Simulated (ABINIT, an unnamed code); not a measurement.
## CuCl (Nantokite): zone-centre phonons

Aim: the zone-centre modes of CuCl (Nantokite).

Method: DFT LDA, scalar-relativistic, plane waves, PseudoDojo norm-conserving pseudopotentials, in ABINIT 10.8.3.

The database entry behind the starting cell differs from later determinations by our own check (0.1 to 0.3 % short, probably kX units), so it need not match the best structure at ambient conditions.

In doubt: a PseudoDojo file used here is known to give poor structures and forces, which bears on pressures, cells, forces and phonons.

## (1) The starting structure

The structure is cubic, space group F-43m (No. 216). The conventional cell has a = 5.207 Å, b = 5.207 Å, c = 5.207 Å, α = 90.00°, β = 90.00°, γ = 90.00°. Nearest to Cu lie 4 Cl at 2.25 Å. Nearest to Cl lie 4 Cu at 2.25 Å. Farther neighbours and most contacts between anions are not listed.

## (2) Relaxation

The harmonic expansion needs vanishing forces, and a free crystal bears no stress, so cell and atoms are brought to rest. Stress is more sensitive to the basis than forces are: the last 3 Ha under the cutoff are smoothed with ecutsm, and the cutoff is raised above that of the later runs.

The starting cell comes from a relaxation made beforehand in the unnamed code (LDA, PseudoDojo NC).

Contents of relax.abi:

```
# relaxation
ionmov 2
optcell 2
dilatmx 1.08
ntime 40
tolmxf 1.0d-05
tolvrs 1.0d-14
prtwf 0
prtden 0
chksymtnons 0

# basis, mesh and filling
ecut 51.0
ecutsm 3.0
ngkpt 8 8 8
nshiftk 1
shiftk 0.0 0.0 0.0
istwfk *1
occopt 1
nband 13
nstep 100
diemac 9.0
prtebands 0
prtgsr 0
useylm 1

# cell and atoms
acell 6.957485046 6.957485046 6.957485046
rprim 
    0.0 0.7071067812 0.7071067812
    0.7071067812 0.0 0.7071067812
    0.7071067812 0.7071067812 0.0
ntypat 2
znucl 29 17
natom 2
typat 1 2
xred 
    0.0 0.0 0.0
    0.25 0.25 0.25
pp_dirpath "./pseudo"
pseudos "Cu.upf, Cl.upf"
```

The run is started by

```bash
OMP_NUM_THREADS=1 mpirun -n 4 abinit relax.abi > relax.log
```

Numbers of over 12 decimals in the logs are rounded to 6 here.

relax.abo, the main output file:

```text
[banners, grids, parts of the stress and lines that vanish by symmetry left out]
- input  file    -> relax.abi
- output file    -> relax.abo
- root for input  files -> relaxi
[...]
Symmetries : space group F-4 3 m (#216); Bravais cF (face-center cubic)
[...]
mpw =        5238          nfft =      125000          nkpt =          29
[...]
== DATASET  1 ==================================================================
[...]
cutoff_energies: {ecut:  51.0, pawecutdg:  -1.0, }
[...]
ETOT  1  -196.04252579365    -1.960E+02 2.419E-01 5.939E+04
 ETOT  2  -194.43369221958     1.609E+00 3.313E-01 1.391E+05
 ETOT  3  -204.06826356351    -9.635E+00 1.747E-01 2.151E+04
 ETOT  4  -205.13610293177    -1.068E+00 9.826E-03 9.469E+03
 ETOT  5  -205.47104359992    -3.349E-01 3.993E-03 4.877E+03
[...]
ETOT 47  -205.89054677241     6.679E-12 1.413E-12 4.549E-13
 ETOT 48  -205.89054677241    -9.095E-13 3.316E-13 3.369E-15
 At SCF step   48       vres2   =  3.37E-15 < tolvrs=  1.00E-14 =>converged.
[...]
sigma(1 1)=  2.74308883E-08  sigma(3 2)=  0.00000000E+00
  sigma(2 2)=  2.74308883E-08  sigma(3 1)=  0.00000000E+00
  sigma(3 3)=  2.74308883E-08  sigma(2 1)=  0.00000000E+00
[...]
convergence: {deltae: -9.095E-13, res2:  3.369E-15, residm:  3.316E-13, diffor: null, }
etotal    :  -2.05890547E+02
[...]
At Broyd/MD step   1, gradients are converged :
[...]
sigma(1 1)=  2.74308883E-08  sigma(3 2)=  0.00000000E+00
  sigma(2 2)=  2.74308883E-08  sigma(3 1)=  0.00000000E+00
  sigma(3 3)=  2.74308883E-08  sigma(2 1)=  0.00000000E+00
[...]
- sigma(1 1)=  8.07044597E-04  sigma(3 2)=  0.00000000E+00
- sigma(2 2)=  8.07044597E-04  sigma(3 1)=  0.00000000E+00
- sigma(3 3)=  8.07044597E-04  sigma(2 1)=  0.00000000E+00
[...]
fcart     -0.0000000000E+00 -0.0000000000E+00 -0.0000000000E+00
           strten      2.7430888316E-08  2.7430888313E-08  2.7430888311E-08
================================================================================

[key lines of the parts left out:]
pressure_GPa:  -8.0704E-04
Total energy (etotal) [Ha]= -2.05890546772414E+02
```

Run time: 82 s. Hardware: 4 MPI ranks of Arm Neoverse V1, shared host.

Little changed from the start: no atom moved by 0.005 Å and no cell edge by 0.1 %.

Read from the output:

- volume per atom: 17.64 Å³
- pressure: -8.07e-4 GPa

## (3) Ground state

The response is built on these wavefunctions, so the potential is converged far more tightly than an energy would need. The mesh is shifted off Γ, since shifted meshes converge sums over the zone faster.

Contents of gs.abi:

```
# ground state
tolvrs 1.0d-16
prtden 1
prtwf 1

# basis, mesh and filling
ecut 42.0
ngkpt 6 6 6
nshiftk 4
shiftk 
    0.5 0.5 0.5
    0.5 0.0 0.0
    0.0 0.5 0.0
    0.0 0.0 0.5
istwfk *1
occopt 1
nband 13
nstep 100
diemac 9.0
prtebands 0
prtgsr 0
useylm 1

# cell and atoms
acell 6.957485046 6.957485046 6.957485046
rprim 
    0.0 0.7071067812 0.7071067812
    0.7071067812 0.0 0.7071067812
    0.7071067812 0.7071067812 0.0
ntypat 2
znucl 29 17
natom 2
typat 1 2
xred 
    0.0 0.0 0.0
    0.25 0.25 0.25
pp_dirpath "./pseudo"
pseudos "Cu.upf, Cl.upf"
```

The run is started by

```bash
OMP_NUM_THREADS=1 mpirun -n 4 abinit gs.abi > gs.log
```

gs.abo, the main output file:

```text
[banners, grids, parts of the stress and lines that vanish by symmetry left out]
- input  file    -> gs.abi
- output file    -> gs.abo
- root for input  files -> gsi
[...]
Symmetries : space group F-4 3 m (#216); Bravais cF (face-center cubic)
[...]
mpw =        3107          nfft =       91125          nkpt =          28
[...]
== DATASET  1 ==================================================================
[...]
cutoff_energies: {ecut:  42.0, pawecutdg:  -1.0, }
[...]
ETOT  1  -196.77920929606    -1.968E+02 2.128E-01 3.971E+04
 ETOT  2  -195.29877278880     1.480E+00 1.843E-01 9.374E+04
 ETOT  3  -204.24700323601    -8.948E+00 8.140E-02 1.425E+04
 ETOT  4  -205.16774958422    -9.207E-01 5.111E-03 6.581E+03
 ETOT  5  -205.48774789302    -3.200E-01 3.179E-03 3.404E+03
[...]
ETOT 40  -205.89031925859     2.871E-12 9.690E-16 1.883E-16
 ETOT 41  -205.89031925859     5.798E-12 2.493E-16 3.389E-17
 At SCF step   41       vres2   =  3.39E-17 < tolvrs=  1.00E-16 =>converged.
[...]
sigma(1 1)=  2.14372292E-05  sigma(3 2)=  0.00000000E+00
  sigma(2 2)=  2.14372292E-05  sigma(3 1)=  0.00000000E+00
  sigma(3 3)=  2.14372292E-05  sigma(2 1)=  0.00000000E+00
[...]
convergence: {deltae:  5.798E-12, res2:  3.389E-17, residm:  2.493E-16, diffor: null, }
etotal    :  -2.05890319E+02
[...]
sigma(1 1)=  2.14372292E-05  sigma(3 2)=  0.00000000E+00
  sigma(2 2)=  2.14372292E-05  sigma(3 1)=  0.00000000E+00
  sigma(3 3)=  2.14372292E-05  sigma(2 1)=  0.00000000E+00
[...]
- sigma(1 1)=  6.30705058E-01  sigma(3 2)=  0.00000000E+00
- sigma(2 2)=  6.30705058E-01  sigma(3 1)=  0.00000000E+00
- sigma(3 3)=  6.30705058E-01  sigma(2 1)=  0.00000000E+00
[...]
fcart     -1.0689856882E-31 -1.0689856882E-31  3.2069570645E-31
           strten      2.1437229196E-05  2.1437229196E-05  2.1437229196E-05
================================================================================

[key lines of the parts left out:]
pressure_GPa:  -6.3071E-01
```

The job ended after 47 s (4 MPI ranks).

Numbers from this step:

```
pressure : -0.6307 GPa
```

The cell stands at -0.63 GPa: the relaxation ran with a smoothed and higher cutoff and on another k mesh.

## (4) Empty bands

Empty bands on the ground state's density check that the gap assumed so far is there in this cell.

Contents of gap.abi:

```
# empty bands on the ground state's density
iscf -2
getden_filepath "gso_DEN"
tolwfr 1.0d-12
nbdbuf 2
prtwf 0

# basis, mesh and filling
ecut 42.0
ngkpt 8 8 8
nshiftk 1
shiftk 0.0 0.0 0.0
istwfk *1
occopt 1
nband 17
nstep 100
diemac 9.0
prtebands 0
prtgsr 0
useylm 1

# cell and atoms
acell 6.957485046 6.957485046 6.957485046
rprim 
    0.0 0.7071067812 0.7071067812
    0.7071067812 0.0 0.7071067812
    0.7071067812 0.7071067812 0.0
ntypat 2
znucl 29 17
natom 2
typat 1 2
xred 
    0.0 0.0 0.0
    0.25 0.25 0.25
pp_dirpath "./pseudo"
pseudos "Cu.upf, Cl.upf"
```

The run is started by

```bash
OMP_NUM_THREADS=1 mpirun -n 4 abinit gap.abi > gap.log
```

gap.abo, the main output file:

```text
[banners, grids, parts of the stress and lines that vanish by symmetry left out]
- input  file    -> gap.abi
- output file    -> gap.abo
- root for input  files -> gapi
[...]
Symmetries : space group F-4 3 m (#216); Bravais cF (face-center cubic)
[...]
mpw =        3119          nfft =       91125          nkpt =          29
[...]
== DATASET  1 ==================================================================
[...]
cutoff_energies: {ecut:  42.0, pawecutdg:  -1.0, }
[...]
-outvars: echo values of variables after computation
            acell      6.9574850460E+00  6.9574850460E+00  6.9574850460E+00 Bohr
================================================================================
```

Run time: 14 s. Hardware: 4 MPI ranks; 57 s of CPU time.

Numbers from this step:

```yaml
gap_on_the_k_mesh: 0.6210 eV
```

In this cell the gap on the mesh is 0.62 eV, direct, so fixed occupations hold.

## (5) Linear response at Γ

The derivative of the wavefunctions by k comes first, since the response to a field is built on it; then the field and the displacements that symmetry doesn't supply are solved at q = 0.

It reads the wavefunctions written in step 3.

Contents of dfpt_gamma.abi:

```
ndtset 2

# common to the responses
getwfk_filepath "gso_WFK"
kptopt 2
nqpt 1
qpt 0.0 0.0 0.0
asr 0
chneut 0

# d/dk
rfelfd1 2
rfdir1 1 1 1
iscf1 -3
tolwfr1 1.0d-20

# displacements, field
rfphon2 1
rfatpol2 1 2
rfdir2 1 1 1
rfelfd2 3
getddk2 1
tolvrs2 1.0d-10
prtwf2 0

# basis, mesh and filling
ecut 42.0
ngkpt 6 6 6
nshiftk 4
shiftk 
    0.5 0.5 0.5
    0.5 0.0 0.0
    0.0 0.5 0.0
    0.0 0.0 0.5
istwfk *1
occopt 1
nband 13
nstep 100
diemac 9.0
prtebands 0
prtgsr 0
useylm 1

# cell and atoms
acell 6.957485046 6.957485046 6.957485046
rprim 
    0.0 0.7071067812 0.7071067812
    0.7071067812 0.0 0.7071067812
    0.7071067812 0.7071067812 0.0
ntypat 2
znucl 29 17
natom 2
typat 1 2
xred 
    0.0 0.0 0.0
    0.25 0.25 0.25
pp_dirpath "./pseudo"
pseudos "Cu.upf, Cl.upf"
```

The run is started by

```bash
OMP_NUM_THREADS=1 mpirun -n 4 abinit dfpt_gamma.abi > dfpt_gamma.log
```

dfpt_gamma.abo, the main output file:

```text
[banners, grids, parts of the stress and lines that vanish by symmetry left out]
- input  file    -> dfpt_gamma.abi
- output file    -> dfpt_gamma.abo
- root for input  files -> dfpt_gammai
[...]
DATASET    1 : space group F-4 3 m (#216); Bravais cF (face-center cubic)
[...]
nfft =       91125          nkpt =         432
[...]
DATASET    2 : space group F-4 3 m (#216); Bravais cF (face-center cubic)
[...]
nfft =       91125          nkpt =         432
[...]
== DATASET  1 ==================================================================
[...]
cutoff_energies: {ecut:  42.0, pawecutdg:  -1.0, }
[...]
- 17.00000   7.00000  180309                  znucl, zion, pspdat
[...]
Perturbation : derivative vs k along direction   1
[...]
-ETOT  1  -34.294610505007     -3.429E+01 7.857E-01 0.000E+00
 ETOT  2  -34.908058092178     -6.134E-01 1.071E-01 0.000E+00
 ETOT  3  -34.977518044890     -6.946E-02 6.977E-02 0.000E+00
 ETOT  4  -34.991964192640     -1.445E-02 4.017E-02 0.000E+00
 ETOT  5  -34.996384495221     -4.420E-03 2.514E-02 0.000E+00
[...]
At SCF step   99   max residual=  9.99E-21 < tolwfr=  1.00E-20 =>converged.
[...]
Perturbation : derivative vs k along direction   2
[...]
-ETOT  1  -34.294610504568     -3.429E+01 7.857E-01 0.000E+00
[...]
At SCF step   99   max residual=  9.99E-21 < tolwfr=  1.00E-20 =>converged.
[...]
Perturbation : derivative vs k along direction   3
[...]
-ETOT  1  -34.294610504130     -3.429E+01 7.857E-01 0.000E+00
[...]
At SCF step   99   max residual=  9.99E-21 < tolwfr=  1.00E-20 =>converged.
[...]
1        1       0.8519707752    0.0000000000
     1        2       0.4259853876    0.0000000000
     1        3       0.4259853876    0.0000000000
     2        1       0.4259853876    0.0000000000
     2        2       0.8519707752    0.0000000000
     2        3       0.4259853876    0.0000000000
     3        1       0.4259853876    0.0000000000
     3        2       0.4259853876    0.0000000000
     3        3       0.8519707752    0.0000000000
[...]
== DATASET  2 ==================================================================
[...]
cutoff_energies: {ecut:  42.0, pawecutdg:  -1.0, }
[...]
Perturbation : displacement of atom   1   along direction   1
[...]
-ETOT  1   30.996464857461     -2.458E+04 4.021E+01 6.769E+03
[...]
At SCF step   40       vres2   =  4.98E-11 < tolvrs=  1.00E-10 =>converged.
[...]
Perturbation : displacement of atom   2   along direction   1
[...]
-ETOT  1   4.354196     -5.719E+02 2.590E+00 3.927E+02
[...]
At SCF step   57       vres2   =  1.62E-11 < tolvrs=  1.00E-10 =>converged.
[...]
Perturbation : homogeneous electric field along direction   1
[...]
-ETOT  1  -91.054755866339     -9.105E+01 8.194E+01 4.079E+04
[...]
ETOT 16  -107.72163630139     -6.126E-04 4.920E-03 4.599E-04
 ETOT 17  -107.72201137532     -3.751E-04 4.544E-03 1.575E-02
```

Wall time 71 min (4 MPI ranks).

The run was cut off at its time limit.

(Part 1 of 2 ends here.)

[Host names and launcher messages were left out of these logs when they were recorded.]

[Logs are printed without paths, hosts, clocks, repeated set-up lines and the standing remarks that a program may print on its own settings, such as how far it seeks lower states.]

[Hosts, paths, dates, database ids (printed as entryN), source tags and the programs' standing remarks are cut or masked in the printed files.]
